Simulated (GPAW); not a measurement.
**CuI (Marshite): what the settings do to the optical spectrum**

How far do the settings move the optical read-outs of CuI (Marshite)? The cell comes from an older database entry, whose edges can differ from later determinations, mostly by under a per cent.

Main program and level: GPAW 26.7.0; DFT, PBE, plane-wave PAW (GPAW data sets), scalar-relativistic, RPA, optical limit.

The database entry behind the starting cell differs from later determinations by our own check (about 0.15 % long (mineral sample)), so it need not match the best structure at ambient conditions.

## 1. The starting structure

Symmetry: F-43m, No. 216, cubic system. Conventional cell: a = 6.063 Å, b = 6.063 Å, c = 6.063 Å, α = 90.00°, β = 90.00°, γ = 90.00°. Nearest to I lie 4 Cu at 2.63 Å. Nearest to Cu lie 4 I at 2.63 Å. Farther neighbours and most contacts between anions are not listed.

As a file:

```
I Cu
1.0
     0.00000    3.03150    3.03150
     3.03150    0.00000    3.03150
     3.03150    3.03150    0.00000
I Cu
1 1
Direct
  0.00000 0.00000 0.00000
  0.75000 0.75000 0.75000
```

## 2. Bands for the response

At the fixed density, many empty bands are solved on the mesh of the response, since the spectrum sums over them.

This step: DFT, PBE, plane-wave PAW (GPAW data sets), scalar-relativistic, bands at fixed density (GPAW 26.7.0).

File nscf.py:

```python
from ase.dft.bandgap import bandgap
from gpaw import GPAW, FermiDirac

calc = GPAW('gs.gpw').fixed_density(kpts={'size': (10, 10, 10), 'gamma': True}, nbands=57, convergence={'bands': 51},
                                    occupations=FermiDirac(0.001), txt='nscf.txt')
print('gap (eV)', bandgap(calc, output=None)[0])
print('direct gap (eV)', bandgap(calc, direct=True, output=None)[0])
print('top band over the Fermi level (eV)', min(calc.get_eigenvalues(kpt=k)[50] for k in range(len(calc.get_ibz_k_points()))) - calc.get_fermi_level())
calc.write('full.gpw', mode='all')
```

The run is started by

```bash
OMP_NUM_THREADS=1 python nscf.py
```

Numbers of over 12 decimals in the logs are rounded to 6 here.

What it wrote:

```text
Diagonalizing LCAO Hamiltonian
Converting LCAO to pw mode
convergence criteria:
- Maximum integral of absolute [eigenst]ate change: 4e-08 eV^2 / valence electron
maximum number of iterations: 150

SCF iterations
|iter     |      energy | eigst |  dens |
|iter:   1||             | +3.91 |       |
|iter:   2||             | +2.59 |       |
|iter:   3||             | +1.53 |       |
[...]
|iter:  13||             | -6.99 |       |
|iter:  14||             | -7.36 |       |
|iter:  15||             | -7.67c|       |
SCF steps: 15
  __  _  _
 | _ |_)|_||  |
 |__||  | ||/\| - 26.7.0

Versions:
  Python: 3.12.14
  ASE:    3.29.0
  Numpy:  2.5.5
  Scipy:  1.18.1
  Libxc:  7.0.0

Input parameters:
  mode=PW(ecut=500.0),
  convergence={'bands': 51},
  gpts=array([24, 24, 24]),
  kpts=MonkhorstPack(size=(10, 10, 10), gamma=True),
  maxiter=150,
  nbands=57,
  occupations=Occupations(name='fermi-dirac', width=0.001, fixmagmom=False),
  parallel={},
  xc=XC(name='PBE')

--- standard output ---
gap (eV) 1.137254
direct gap (eV) 1.137254
top band over the Fermi level (eV) 37.966100
```

Elapsed: 4.3 min, on 1 thread of Intel Xeon at 2.50GHz (Skylake/Cascade Lake), shared host; peak memory 0.22 GiB.

Read-outs, printed or worked out from the files:

- gap on the k-mesh: 1.137 eV
- direct gap on the mesh: 1.137 eV

## 3. Dielectric function, RPA

Local fields let the induced charge screen the field inside the cell, which as a rule lowers ε, most along directions where the density is uneven.

This step: DFT, PBE, plane-wave PAW (GPAW data sets), scalar-relativistic, RPA, optical limit (GPAW 26.7.0).

File df.py:

```python
from gpaw.response.df import DielectricFunction

df = DielectricFunction('full.gpw', frequencies={'type': 'nonlinear', 'domega0': 0.03, 'omega2': 8},
                        ecut=50,
                        eta=0.15,
                        nbands=51,
                        txt='df.txt')
for direction in ['x']:
    df.get_dielectric_function(xc='RPA', direction=direction, filename=f'df_{direction}.csv')
```

The run is started by

```bash
OMP_NUM_THREADS=1 python df.py
```

What it wrote:

```text
Using integrator: PointIntegrator
NonLinearFrequencyDescriptor(from 0.000 to 59.487 eV, 487 points)
Nonperiodic BCs:  [False False False]
Using integrator: PointIntegrator
NonLinearFrequencyDescriptor(from 0.000 to 59.487 eV, 487 points)
Nonperiodic BCs:  [False False False]

Calculating chi0 body with:
    Ground state adapter containing:
    Number of spins: 1
    Number of kpoints: 1000
    Number of irreducible kpoints: 47
    Number of completely occupied states: 9
    Number of partially occupied states: 9

    Linear response parametrization:
    q_c: [0.0, 0.0, 0.0]
[...]
Calculating chi0 optical extensions with:
    Ground state adapter containing:
    Number of spins: 1
    Number of kpoints: 1000
    Number of irreducible kpoints: 47
    Number of completely occupied states: 9
    Number of partially occupied states: 9

    Linear response parametrization:
    Number of frequency points: 487
    Planewave cutoff: 50.0
    Number of bands: 51
    Number of planewaves: 59
    Broadening (eta): 0.15
Integrating chi0 head and wings.

Symmetries of q_c:
    Direct symmetries (Uq -> q): 24
    Indirect symmetries (TUq -> q): 24
In total 48 allowed symmetries.

47 groups of equivalent kpoints. 95.3% reduction.

Integral kind: spectral function wings
```

The job ended after 45 s (1 thread; peak memory 0.31 GiB).

Numbers from this step:

| Item | Value |
| --- | --- |
| electronic dielectric constant ε∞, mean over x, y and z (by symmetry where fewer were run) | 6.090 |

The Im ε, E ∥ x has structure finer than the step of the table below, so its rows give means over 0.5 eV, whole bins alone (the curve runs from 0 to 14.0 eV). Peaks (eV: height): 3.34: 4.58, 4.65: 6.90, 7.32: 7.51.

Sum at mesh points, not converged in k; values under the direct gap are tails of Lorentzian lines. Im ε, E ∥ x against photon energy; means over each step:

photon energy (eV), Im ε, E ∥ x and a bar:
```
      0.5       0.08 
      1.0       0.48 ##
      1.5       0.88 ###
      2.0       1.35 ######
      2.5       2.19 #########
      3.0       3.55 ###############
      3.5       3.74 ################
      4.0       4.85 #####################
      4.5       6.44 ############################
      5.0       4.21 ##################
      5.5       4.04 #################
      6.0       5.55 ########################
      6.5       5.77 #########################
      7.0       6.96 ##############################
      7.5       5.79 #########################
      8.0       2.85 ############
      8.5       2.91 ############
      9.0       2.81 ############
      9.5       3.15 #############
     10.0       2.55 ###########
     10.5       2.09 #########
     11.0       1.48 ######
     11.5       1.20 #####
     12.0       1.24 #####
     12.5       1.10 ####
     13.0       1.02 ####
     13.5       0.93 ####
```

## 4. Scissors of 0.4 eV

A scissors shift moves all empty bands up rigidly, as a cheap stand-in for the quasiparticle correction.

Changes to df.py since step 3:

```diff
@@ -6,2 +6,3 @@
                         nbands=51,
+                        eshift=0.4,
                         txt='df.txt')
```

The run is started by

```bash
OMP_NUM_THREADS=1 python df.py
```

What it wrote:

```text
Using integrator: PointIntegrator
NonLinearFrequencyDescriptor(from 0.000 to 59.487 eV, 487 points)
Nonperiodic BCs:  [False False False]
Using integrator: PointIntegrator
NonLinearFrequencyDescriptor(from 0.000 to 59.487 eV, 487 points)
Nonperiodic BCs:  [False False False]

Calculating chi0 body with:
    Ground state adapter containing:
    Number of spins: 1
    Number of kpoints: 1000
    Number of irreducible kpoints: 47
    Number of completely occupied states: 9
    Number of partially occupied states: 9

    Linear response parametrization:
    q_c: [0.0, 0.0, 0.0]
[...]
Calculating chi0 optical extensions with:
    Ground state adapter containing:
    Number of spins: 1
    Number of kpoints: 1000
    Number of irreducible kpoints: 47
    Number of completely occupied states: 9
    Number of partially occupied states: 9

    Linear response parametrization:
    Number of frequency points: 487
    Planewave cutoff: 50.0
    Number of bands: 51
    Number of planewaves: 59
    Broadening (eta): 0.15
Integrating chi0 head and wings.

Symmetries of q_c:
    Direct symmetries (Uq -> q): 24
    Indirect symmetries (TUq -> q): 24
In total 48 allowed symmetries.

47 groups of equivalent kpoints. 95.3% reduction.

Integral kind: spectral function wings
```

It took 49 s on 1 thread; peak memory 0.31 GiB.

This step gave:

| Property | Result |
| --- | --- |
| electronic dielectric constant ε∞, mean over x, y and z (by symmetry where fewer were run) | 5.665 |
| main peak of Im epsilon, first axis | 7.717 eV |

The Im ε has structure finer than the step of the table below, so its rows give means over 0.5 eV, whole bins alone (the curve runs from 0 to 14.0 eV). Peaks (eV: height): base run 3.34: 4.58, 4.65: 6.90, 7.32: 7.51; scissors of 0.4 eV 3.76: 4.58, 5.03: 6.90, 7.73: 7.53.

The runs together. The Im ε by photon energy; means over each step:

```csv
photon energy (eV),base run,scissors of 0.4 eV
0.5,0.0848,0.0445
1.0,0.481,0.135
1.5,0.880,0.569
2.0,1.35,1.07
2.5,2.19,1.42
3.0,3.55,2.57
3.5,3.74,3.71
4.0,4.85,3.52
4.5,6.44,5.47
5.0,4.21,6.25
5.5,4.04,3.91
6.0,5.55,4.27
6.5,5.77,5.80
7.0,6.96,5.88
7.5,5.79,7.14
8.0,2.85,4.97
8.5,2.91,2.76
9.0,2.81,2.95
9.5,3.15,2.84
10.0,2.55,3.15
10.5,2.09,2.41
11.0,1.48,2.01
11.5,1.20,1.40
12.0,1.24,1.18
12.5,1.10,1.27
13.0,1.02,1.07
13.5,0.931,1.00
```

ε∞ goes from 6.09 to 5.66, at about the same cost with the bands' step included (this step alone took 49 s, against 45 s).

## 5. Scissors of 0.8 eV

The gap is opened by hand; the transitions move up and the static response falls.

Changes to df.py since step 4:

```diff
@@ -6,3 +6,3 @@
                         nbands=51,
-                        eshift=0.4,
+                        eshift=0.8,
                         txt='df.txt')
```

The run is started by

```bash
OMP_NUM_THREADS=1 python df.py
```

What it wrote:

```text
Using integrator: PointIntegrator
NonLinearFrequencyDescriptor(from 0.000 to 59.487 eV, 487 points)
Nonperiodic BCs:  [False False False]
Using integrator: PointIntegrator
NonLinearFrequencyDescriptor(from 0.000 to 59.487 eV, 487 points)
Nonperiodic BCs:  [False False False]

Calculating chi0 body with:
    Ground state adapter containing:
    Number of spins: 1
    Number of kpoints: 1000
    Number of irreducible kpoints: 47
    Number of completely occupied states: 9
    Number of partially occupied states: 9

    Linear response parametrization:
    q_c: [0.0, 0.0, 0.0]
[...]
Calculating chi0 optical extensions with:
    Ground state adapter containing:
    Number of spins: 1
    Number of kpoints: 1000
    Number of irreducible kpoints: 47
    Number of completely occupied states: 9
    Number of partially occupied states: 9

    Linear response parametrization:
    Number of frequency points: 487
    Planewave cutoff: 50.0
    Number of bands: 51
    Number of planewaves: 59
    Broadening (eta): 0.15
Integrating chi0 head and wings.

Symmetries of q_c:
    Direct symmetries (Uq -> q): 24
    Indirect symmetries (TUq -> q): 24
In total 48 allowed symmetries.

47 groups of equivalent kpoints. 95.3% reduction.

Integral kind: spectral function wings
```

Elapsed: 46 s, on 1 thread; peak memory 0.31 GiB.

Read-outs, printed or worked out from the files:

- electronic dielectric constant ε∞, mean over x, y and z (by symmetry where fewer were run): 5.325
- main peak of Im epsilon, first axis: 8.114 eV

The Im ε has structure finer than the step of the table below, so its rows give means over 0.5 eV, whole bins alone (the curve runs from 0 to 14.0 eV). Peaks (eV: height): base run 3.34: 4.58, 4.65: 6.90, 7.32: 7.51; scissors of 0.8 eV 4.16: 4.59, 5.47: 6.89, 8.09: 7.53.

The runs together. Im ε against photon energy; means over each step:

```csv
photon energy (eV),base run,scissors of 0.8 eV
0.5,0.0848,0.0291
1.0,0.481,0.0702
1.5,0.880,0.191
2.0,1.35,0.627
2.5,2.19,1.20
3.0,3.55,1.59
3.5,3.74,2.93
4.0,4.85,3.84
4.5,6.44,3.46
5.0,4.21,5.92
5.5,4.04,5.91
6.0,5.55,3.79
6.5,5.77,4.58
7.0,6.96,5.91
7.5,5.79,6.16
8.0,2.85,7.15
8.5,2.91,4.15
9.0,2.81,2.75
9.5,3.15,2.94
10.0,2.55,2.90
10.5,2.09,3.11
11.0,1.48,2.31
11.5,1.20,1.89
12.0,1.24,1.36
12.5,1.10,1.18
13.0,1.02,1.27
13.5,0.931,1.06
```

ε∞ goes from 6.09 to 5.32, at about the same cost with the bands' step included (this step alone took 46 s, against 45 s).

## 6. Scissors of 1.2 eV

Changes to df.py since step 5:

```diff
@@ -6,3 +6,3 @@
                         nbands=51,
-                        eshift=0.8,
+                        eshift=1.2,
                         txt='df.txt')
```

The run is started by

```bash
OMP_NUM_THREADS=1 python df.py
```

What it wrote:

```text
Using integrator: PointIntegrator
NonLinearFrequencyDescriptor(from 0.000 to 59.487 eV, 487 points)
Nonperiodic BCs:  [False False False]
Using integrator: PointIntegrator
NonLinearFrequencyDescriptor(from 0.000 to 59.487 eV, 487 points)
Nonperiodic BCs:  [False False False]

Calculating chi0 body with:
    Ground state adapter containing:
    Number of spins: 1
    Number of kpoints: 1000
    Number of irreducible kpoints: 47
    Number of completely occupied states: 9
    Number of partially occupied states: 9

    Linear response parametrization:
    q_c: [0.0, 0.0, 0.0]
[...]
Calculating chi0 optical extensions with:
    Ground state adapter containing:
    Number of spins: 1
    Number of kpoints: 1000
    Number of irreducible kpoints: 47
    Number of completely occupied states: 9
    Number of partially occupied states: 9

    Linear response parametrization:
    Number of frequency points: 487
    Planewave cutoff: 50.0
    Number of bands: 51
    Number of planewaves: 59
    Broadening (eta): 0.15
Integrating chi0 head and wings.

Symmetries of q_c:
    Direct symmetries (Uq -> q): 24
    Indirect symmetries (TUq -> q): 24
In total 48 allowed symmetries.

47 groups of equivalent kpoints. 95.3% reduction.

Integral kind: spectral function wings
```

Elapsed: 49 s, on 1 thread; peak memory 0.31 GiB.

This step gave:

| Property | Result |
| --- | --- |
| electronic dielectric constant ε∞, mean over x, y and z (by symmetry where fewer were run) | 5.041 |
| main peak of Im epsilon, first axis | 8.515 eV |

The Im ε has structure finer than the step of the table below, so its rows give means over 0.5 eV, whole bins alone (the curve runs from 0 to 14.0 eV). Peaks (eV: height): base run 3.34: 4.58, 4.65: 6.90, 7.32: 7.51; scissors of 1.2 eV 4.56: 4.59, 5.87: 6.89, 8.52: 7.56.

The runs together. The Im ε by photon energy; means over each step:

```csv
photon energy (eV),base run,scissors of 1.2 eV
0.5,0.0848,0.0209
1.0,0.481,0.0469
1.5,0.880,0.0910
2.0,1.35,0.276
2.5,2.19,0.674
3.0,3.55,1.31
3.5,3.74,1.77
4.0,4.85,3.17
4.5,6.44,3.94
5.0,4.21,3.72
5.5,4.04,6.18
6.0,5.55,5.42
6.5,5.77,3.79
7.0,6.96,4.93
7.5,5.79,5.90
8.0,2.85,6.46
8.5,2.91,6.97
9.0,2.81,3.52
9.5,3.15,2.81
10.0,2.55,2.89
10.5,2.09,3.01
11.0,1.48,2.98
11.5,1.20,2.24
12.0,1.24,1.76
12.5,1.10,1.31
13.0,1.02,1.19
13.5,0.931,1.24
```

ε∞ goes from 6.09 to 5.04, at about the same cost with the bands' step included (this step alone took 49 s, against 45 s).

## 7. Scissors of 1.6 eV

Changes to df.py since step 6:

```diff
@@ -6,3 +6,3 @@
                         nbands=51,
-                        eshift=1.2,
+                        eshift=1.6,
                         txt='df.txt')
```

The run is started by

```bash
OMP_NUM_THREADS=1 python df.py
```

What it wrote:

```text
Using integrator: PointIntegrator
NonLinearFrequencyDescriptor(from 0.000 to 59.487 eV, 487 points)
Nonperiodic BCs:  [False False False]
Using integrator: PointIntegrator
NonLinearFrequencyDescriptor(from 0.000 to 59.487 eV, 487 points)
Nonperiodic BCs:  [False False False]

Calculating chi0 body with:
    Ground state adapter containing:
    Number of spins: 1
    Number of kpoints: 1000
    Number of irreducible kpoints: 47
    Number of completely occupied states: 9
    Number of partially occupied states: 9

    Linear response parametrization:
    q_c: [0.0, 0.0, 0.0]
[...]
Calculating chi0 optical extensions with:
    Ground state adapter containing:
    Number of spins: 1
    Number of kpoints: 1000
    Number of irreducible kpoints: 47
    Number of completely occupied states: 9
    Number of partially occupied states: 9

    Linear response parametrization:
    Number of frequency points: 487
    Planewave cutoff: 50.0
    Number of bands: 51
    Number of planewaves: 59
    Broadening (eta): 0.15
Integrating chi0 head and wings.

Symmetries of q_c:
    Direct symmetries (Uq -> q): 24
    Indirect symmetries (TUq -> q): 24
In total 48 allowed symmetries.

47 groups of equivalent kpoints. 95.3% reduction.

Integral kind: spectral function wings
```

Elapsed: 45 s, on 1 thread; peak memory 0.31 GiB.

This step gave:

* electronic dielectric constant ε∞, mean over x, y and z (by symmetry where fewer were run): 4.800
* main peak of Im epsilon, first axis: 8.913 eV

(Continued in part 2 of 2.)

[Machine, clock and banner lines and Python warnings are left out of the logs.]

[Logs are printed without paths, hosts, clocks, repeated set-up lines and the standing remarks that a program may print on its own settings, such as how far it seeks lower states.]

[Hosts, paths, dates, database ids (printed as entryN), source tags and the programs' standing remarks are cut or masked in the printed files.]
